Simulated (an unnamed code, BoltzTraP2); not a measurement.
# Carriers in SrAlSiH, part 2 of 3

Aim: where do the bands of SrAlSiH have their extrema, how heavy are electrons and holes, and what Seebeck coefficient follows?

unnamed code; DFT LDA, scalar-relativistic, plane waves, PAW.

So far, gap on the ground-state mesh (eV): step 2 (a first look on a coarse mesh) 0.535; step 3 (relaxation) 0.427; step 4 (tighter thresholds) 0.426. The relaxed cell has a = 4.173, c = 4.721 Å (conventional setting).

### Step 5. Bands over the whole zone

A mesh of 18×18×12 points at fixed density shows where the extrema lie and feeds the interpolation.

input.yaml

```yaml
crystal:
  lattice:
    - [4.1728998136, -2.848e-07, 0.0]
    - [-2.0864496602, 3.6138373884, 0.0]
    - [0.0, 0.0, 4.7210204327]
  atoms:
    - { symbol: Sr, position: [0.0, 0.0, 0.0067414022] }
    - { symbol: Al, position: [0.6666666667, 0.3333333333, 0.4664169619] }
    - { symbol: Si, position: [0.3333333333, 0.6666666667, 0.5551582441] }
    - { symbol: H, position: [0.6666666667, 0.3333333333, 0.0946833918] }
kpoints:
  mp_grid: { grid: [12, 12, 8] }
  band_path:
    path:
      - [[0.0, 0.0, 0.0], [0.5, 0.0, 0.0], [0.33333333, 0.33333333, 0.0], [0.0, 0.0, 0.0], [0.0, 0.0, 0.5], [0.5, 0.0, 0.5], [0.33333333, 0.33333333, 0.5], [0.0, 0.0, 0.5]]
      - [[0.5, 0.0, 0.5], [0.5, 0.0, 0.0]]
      - [[0.33333333, 0.33333333, 0.5], [0.33333333, 0.33333333, 0.0]]
    npoints: 8
hamiltonian:
  xc: lda
scf:
  occupations: { method: gaussian, width: 0.01 }
  n_extra_bands: 10
output:
  eigenvalues: true
  boltztrap: { nscf_kmesh: [18, 18, 12] }
checkpoint:
  read: start.run
  write: ck
  compress: false
  write_wavefunctions: false
  write_every: 100000
```

Command:

```bash
$ dft run input.yaml --threads 2 --pin off --max-ram 5120MiB --backend cpu --events-out ev --progress --plain --runs-dir out
```

Numbers of over 12 decimals in the logs are rounded to 6 here.

The log of the run:

```text
[...]
Crystal: 4 atoms, lattice volume = 71.194 Å³
Basis set: ecut = 420 eV, 1389 PW (Γ)
Bands: 19, of which v1, the nominal top of the filled ones, is band 9 counted from 1 (8 counted from 0)
Symmetry: 6 space group operations
[...]
k-points: 131 of 1152 (time reversal used)
[...]
Stability of the state it starts from, as read at its close in the unpolarized treatment: not read negative (Ritz values of 1 − χ₀K, real part plus size of imaginary part, from 1.0 to 3.0, by its mixing steps under the symmetry group of the SCF that read it)
[...]
SCF iter   3: F=-4583.463564 eV  HF=-4583.463564 eV  |F-HF|=3.25e-10  |Δ(HF+E_count)|=  4.98e-10  Δρ=1.28e-6  dr2=5.80e-10  ethr=1.00e-11  ⟨swp⟩=1.0  Hψ=5502  notcnv=0
SCF 1 converged in 3 iterations: F = -4583.463564 eV  dr2 = 5.80e-10
[...]
NSCF: frozen V_eff on 75 k-points
[...]
SCF converged after 3 iterations
Free energy (F): -4583.463564 eV
[...]
Internal energy: -4583.463564 eV  (E = F + TS)
E sigma→0 (E₀):  -4583.463564 eV
Fermi energy:    7.662857 eV
[...]
--- Band table (eV; the first three rows and the last of 131) ---
  k-point 0: bands = [... 5 lower, 3.0386, 5.9797, 6.4577, 6.4577, 8.7610, 10.2026, 10.2026, 11.7566, ... 6 higher]
  k-point 1: bands = [... 5 lower, 2.7467, 6.2208, 6.5139, 6.5139, 8.8899, 9.8401, 9.8401, 11.5474, ... 6 higher]
  k-point 2: bands = [... 5 lower, 2.1204, 6.6641, 6.6641, 6.7277, 9.2289, 9.3229, 9.3229, 10.7820, ... 6 higher]
  k-point 130: bands = [... 5 lower, 1.2113, 3.3492, 4.3136, 6.0559, 9.5048, 11.7002, 12.2855, 12.6683, ... 6 higher]
```

Wall time 12 s (2 threads of Intel Xeon 6975P-C (Granite Rapids), shared host); peak memory 0.56 GiB.

Electronic bands along the path, in eV, zero at the Fermi level of the run; v1 is the highest filled band, c1 the lowest empty one:

```csv
point,v4,v3,v2,v1,c1,c2,c3,c4
Γ,-4.62,-1.68,-1.21,-1.21,1.10,2.54,2.54,4.09
halfway,-5.19,-2.83,-1.63,-1.46,0.82,2.53,3.06,3.17
M,-6.83,-3.44,-1.96,-1.14,0.25,1.97,2.67,2.74
halfway,-6.73,-3.70,-2.68,-1.04,0.62,1.95,3.03,3.89
K,-6.72,-4.21,-2.83,-1.07,0.52,2.49,3.31,4.84
halfway,-5.36,-2.87,-2.32,-1.35,1.77,1.95,2.09,3.86
Γ,-4.62,-1.68,-1.21,-1.21,1.10,2.54,2.54,4.09
halfway,-5.54,-1.00,-1.00,-0.94,1.57,1.66,1.66,3.12
A,-6.41,-0.73,-0.73,-0.21,1.21,1.21,1.85,2.23
halfway,-5.83,-3.47,-1.80,-1.37,1.14,2.80,3.04,3.60
L,-5.98,-4.50,-2.36,-1.95,0.98,3.09,4.53,4.68
halfway,-6.15,-4.41,-2.95,-1.79,2.18,2.50,4.54,4.82
H,-6.45,-4.31,-3.35,-1.61,1.84,4.04,4.62,5.00
halfway,-5.72,-3.77,-2.33,-1.46,1.99,2.84,3.08,3.25
A,-6.41,-0.73,-0.73,-0.21,1.21,1.21,1.85,2.23
jump to L,-5.98,-4.50,-2.36,-1.95,0.98,3.09,4.53,4.68
halfway,-6.48,-3.91,-2.17,-1.50,0.27,2.62,3.40,4.21
M,-6.83,-3.44,-1.96,-1.14,0.25,1.97,2.67,2.74
jump to H,-6.45,-4.31,-3.35,-1.61,1.84,4.04,4.62,5.00
halfway,-6.61,-3.82,-3.68,-1.39,2.17,2.97,3.57,3.80
K,-6.72,-4.21,-2.83,-1.07,0.52,2.49,3.31,4.84
```

The path shows an indirect gap of 0.41 eV (valence top at A, conduction bottom between L and M). The least direct gap is 1.39 eV.

### Step 6. Locating the extrema

An extremum need not lie on a mesh point. Small steps around each candidate give slope and curvature, and a Newton step moves towards the true extremum.

input.yaml, the sections that differ from step 5:

```yaml
kpoints:
  mp_grid: { grid: [12, 12, 8] }
output:
  eigenvalues: true
  eigenstates:
    kpoints:
      - [0.0, 0.444444444, 0.166666667]
      - [0.032075015, 0.428406939, 0.166666667]
      - [-2.0e-09, 0.472222223, 0.166666667]
      - [0.0, 0.444444444, 0.202954813]
      - [0.022680459, 0.452746071, 0.166666667]
      - [0.022680462, 0.41346236, 0.166666667]
      - [0.022680461, 0.433104215, 0.192326261]
      - [0.022680461, 0.433104215, 0.141007072]
      - [-2.0e-09, 0.4640863, 0.192326261]
      - [-2.0e-09, 0.4640863, 0.141007072]
      - [-0.032075015, 0.46048195, 0.166666667]
      - [2.0e-09, 0.416666666, 0.166666667]
      - [0.0, 0.444444444, 0.13037852]
      - [-0.022680459, 0.436142818, 0.166666667]
      - [-0.022680462, 0.475426529, 0.166666667]
      - [-0.022680461, 0.455784673, 0.141007072]
      - [-0.022680461, 0.455784673, 0.192326261]
      - [2.0e-09, 0.424802589, 0.141007072]
      - [2.0e-09, 0.424802589, 0.192326261]
# crystal, hamiltonian, scf, checkpoint: as in step 5
```

The log of the run:

```text
[...]
Crystal: 4 atoms, lattice volume = 71.194 Å³
Basis set: ecut = 420 eV, 1389 PW (Γ)
Bands: 19, of which v1, the nominal top of the filled ones, is band 9 counted from 1 (8 counted from 0)
Symmetry: 6 space group operations
[...]
k-points: 131 of 1152 (time reversal used)
[...]
SCF iter   3: F=-4583.463564 eV  HF=-4583.463564 eV  |F-HF|=3.25e-10  |Δ(HF+E_count)|=  4.98e-10  Δρ=1.28e-6  dr2=5.80e-10  ethr=1.00e-11  ⟨swp⟩=1.0  Hψ=5502  notcnv=0
SCF 1 converged in 3 iterations: F = -4583.463564 eV  dr2 = 5.80e-10
[...]
SCF converged after 3 iterations
Free energy (F): -4583.463564 eV
[...]
Internal energy: -4583.463564 eV  (E = F + TS)
E sigma→0 (E₀):  -4583.463564 eV
Fermi energy:    7.662857 eV
[...]
--- Band table (eV; the first three rows and the last of 131) ---
  k-point 0: bands = [... 5 lower, 3.0386, 5.9797, 6.4577, 6.4577, 8.7610, 10.2026, 10.2026, 11.7566, ... 6 higher]
  k-point 1: bands = [... 5 lower, 2.7467, 6.2208, 6.5139, 6.5139, 8.8899, 9.8401, 9.8401, 11.5474, ... 6 higher]
  k-point 2: bands = [... 5 lower, 2.1204, 6.6641, 6.6641, 6.7277, 9.2289, 9.3229, 9.3229, 10.7820, ... 6 higher]
  k-point 130: bands = [... 5 lower, 1.2113, 3.3492, 4.3136, 6.0559, 9.5048, 11.7002, 12.2855, 12.6683, ... 6 higher]
```

The job ended after 4.7 s (2 threads; peak memory 0.53 GiB; 9.1 s of CPU time).

### Step 7. Search between mesh points

input.yaml, the sections that differ from step 6:

```yaml
output:
  eigenvalues: true
  eigenstates:
    kpoints:
      - [0.0, 0.453565042, 0.189472993]
      - [0.010691672, 0.448219207, 0.189472993]
      - [-1.0e-09, 0.462824301, 0.189472993]
      - [0.0, 0.453565042, 0.201569042]
      - [0.007560153, 0.456332251, 0.189472993]
      - [0.007560154, 0.44323768, 0.189472993]
      - [0.007560154, 0.449784965, 0.198026191]
      - [0.007560154, 0.449784965, 0.180919794]
      - [-1.0e-09, 0.460112327, 0.198026191]
      - [-1.0e-09, 0.460112327, 0.180919794]
      - [-0.010691672, 0.458910877, 0.189472993]
      - [1.0e-09, 0.444305782, 0.189472993]
      - [0.0, 0.453565042, 0.177376944]
      - [-0.007560153, 0.450797833, 0.189472993]
      - [-0.007560154, 0.463892403, 0.189472993]
      - [-0.007560154, 0.457345118, 0.180919794]
      - [-0.007560154, 0.457345118, 0.198026191]
      - [1.0e-09, 0.447017756, 0.180919794]
      - [1.0e-09, 0.447017756, 0.198026191]
# crystal, kpoints, hamiltonian, scf, checkpoint: as in step 6
```

The log of the run:

```text
[...]
Crystal: 4 atoms, lattice volume = 71.194 Å³
Basis set: ecut = 420 eV, 1389 PW (Γ)
Bands: 19, of which v1, the nominal top of the filled ones, is band 9 counted from 1 (8 counted from 0)
Symmetry: 6 space group operations
[...]
k-points: 131 of 1152 (time reversal used)
[...]
--- Band table (eV; the first three rows and the last of 131) ---
  k-point 0: bands = [... 5 lower, 3.0386, 5.9797, 6.4577, 6.4577, 8.7610, 10.2026, 10.2026, 11.7566, ... 6 higher]
  k-point 1: bands = [... 5 lower, 2.7467, 6.2208, 6.5139, 6.5139, 8.8899, 9.8401, 9.8401, 11.5474, ... 6 higher]
  k-point 2: bands = [... 5 lower, 2.1204, 6.6641, 6.6641, 6.7277, 9.2289, 9.3229, 9.3229, 10.7820, ... 6 higher]
  k-point 130: bands = [... 5 lower, 1.2113, 3.3492, 4.3136, 6.0559, 9.5048, 11.7002, 12.2855, 12.6683, ... 6 higher]
[key lines of the parts left out:]
SCF converged after 3 iterations
Free energy (F): -4583.463564 eV
Fermi energy:    7.662857 eV
```

Run time: 4.4 s. Hardware: 2 threads; peak memory 0.53 GiB.

### Step 8. Effective masses

Central differences along 13 directions give the curvature at each extremum. Two step lengths are used, which the caption names.

input.yaml, the sections that differ from step 7:

```yaml
output:
  eigenvalues: true
  eigenstates:
    kpoints:
      - [0.0, 0.454173521, 0.188960025]
      - [0.005313101, 0.451516971, 0.188960025]
      - [0.0, 0.458774802, 0.188960025]
      - [0.0, 0.454173521, 0.194971015]
      - [0.00375693, 0.455548653, 0.188960025]
      - [0.00375693, 0.44904146, 0.188960025]
      - [0.00375693, 0.452295057, 0.193210436]
      - [0.00375693, 0.452295057, 0.184709613]
      [... 204 more points cut here ...]
# crystal, kpoints, hamiltonian, scf, checkpoint: as in step 7
```

The log of the run:

```text
[...]
Crystal: 4 atoms, lattice volume = 71.194 Å³
Basis set: ecut = 420 eV, 1389 PW (Γ)
Bands: 19, of which v1, the nominal top of the filled ones, is band 9 counted from 1 (8 counted from 0)
Symmetry: 6 space group operations
[...]
k-points: 131 of 1152 (time reversal used)
[...]
SCF iter   3: F=-4583.463564 eV  HF=-4583.463564 eV  |F-HF|=3.25e-10  |Δ(HF+E_count)|=  4.98e-10  Δρ=1.28e-6  dr2=5.80e-10  ethr=1.00e-11  ⟨swp⟩=1.0  Hψ=5502  notcnv=0
SCF 1 converged in 3 iterations: F = -4583.463564 eV  dr2 = 5.80e-10
[...]
SCF converged after 3 iterations
Free energy (F): -4583.463564 eV
[...]
Internal energy: -4583.463564 eV  (E = F + TS)
E sigma→0 (E₀):  -4583.463564 eV
Fermi energy:    7.662857 eV
[...]
--- Band table (eV; the first three rows and the last of 131) ---
  k-point 0: bands = [... 5 lower, 3.0386, 5.9797, 6.4577, 6.4577, 8.7610, 10.2026, 10.2026, 11.7566, ... 6 higher]
  k-point 1: bands = [... 5 lower, 2.7467, 6.2208, 6.5139, 6.5139, 8.8899, 9.8401, 9.8401, 11.5474, ... 6 higher]
  k-point 2: bands = [... 5 lower, 2.1204, 6.6641, 6.6641, 6.7277, 9.2289, 9.3229, 9.3229, 10.7820, ... 6 higher]
  k-point 130: bands = [... 5 lower, 1.2113, 3.3492, 4.3136, 6.0559, 9.5048, 11.7002, 12.2855, 12.6683, ... 6 higher]
```

Wall time 8.6 s (2 threads); peak memory 0.52 GiB.

This step gave:

```yaml
gap: 0.3615 eV
least_direct_gap_at_the_extrema: 1.381 eV
```

Principal masses from central differences at 0.008 and 0.03 1/Å; none where several bands meet, where no mass tensor could be fitted or where the gap at the point is too small for a parabola. Band extrema:

```csv
band,point,k1,k2,k3,valleys in the zone,degeneracy,E - E_VBM (eV),direct gap there (eV),m1 (m_e),m2 (m_e),m3 (m_e),DOS mass of one valley (m_e),conductivity mass (m_e),non-parabolicity (1/eV)
conduction,"(0,0.45,0.19)",0,0.4542,0.189,6,1,0.3615,1.381,0.122,0.376,0.606,0.303,0.24,-
conduction,K,0.3333,0.3333,0,2,1,0.7316,1.59,0.194,0.945,0.945,0.557,0.412,-
conduction,Γ,0,0,0,1,1,1.311,2.303,0.153,0.153,0.8,0.266,0.21,-
valence,A,0,0,-0.5,1,1,0,1.425,0.388,0.388,0.413,0.396,0.396,-
```

Cartesian directions of the cell. Directional masses, by row:

```csv
band,point,branch from the edge,offset from the edge (eV),m along 100 (m_e),m along 010 (m_e),m along 001 (m_e),m along 110 (m_e),m along 101 (m_e),m along 011 (m_e),m along 111 (m_e)
conduction,"(0,0.45,0.19)",1,0,0.122,0.461,0.466,0.193,0.193,0.376,0.222
conduction,K,1,0,0.945,0.945,0.194,0.945,0.321,0.321,0.412
conduction,Γ,1,0,0.153,0.153,0.801,0.153,0.257,0.257,0.21
valence,A,1,0,0.388,0.388,0.412,0.388,0.4,0.4,0.396
```

The refined gap is 0.361 eV, 64 meV under the value on the ground-state mesh, which misses an extremum.

(Part 2 of 3 ends here.)

[Launcher and loader lines and one remark on files are left out of these logs.]

[Logs are printed without paths, hosts, clocks, repeated set-up lines and the standing remarks that a program may print on its own settings, such as how far it seeks lower states.]

[Hosts, paths, dates, database ids (printed as entryN), source tags and the programs' standing remarks are cut or masked in the printed files.]
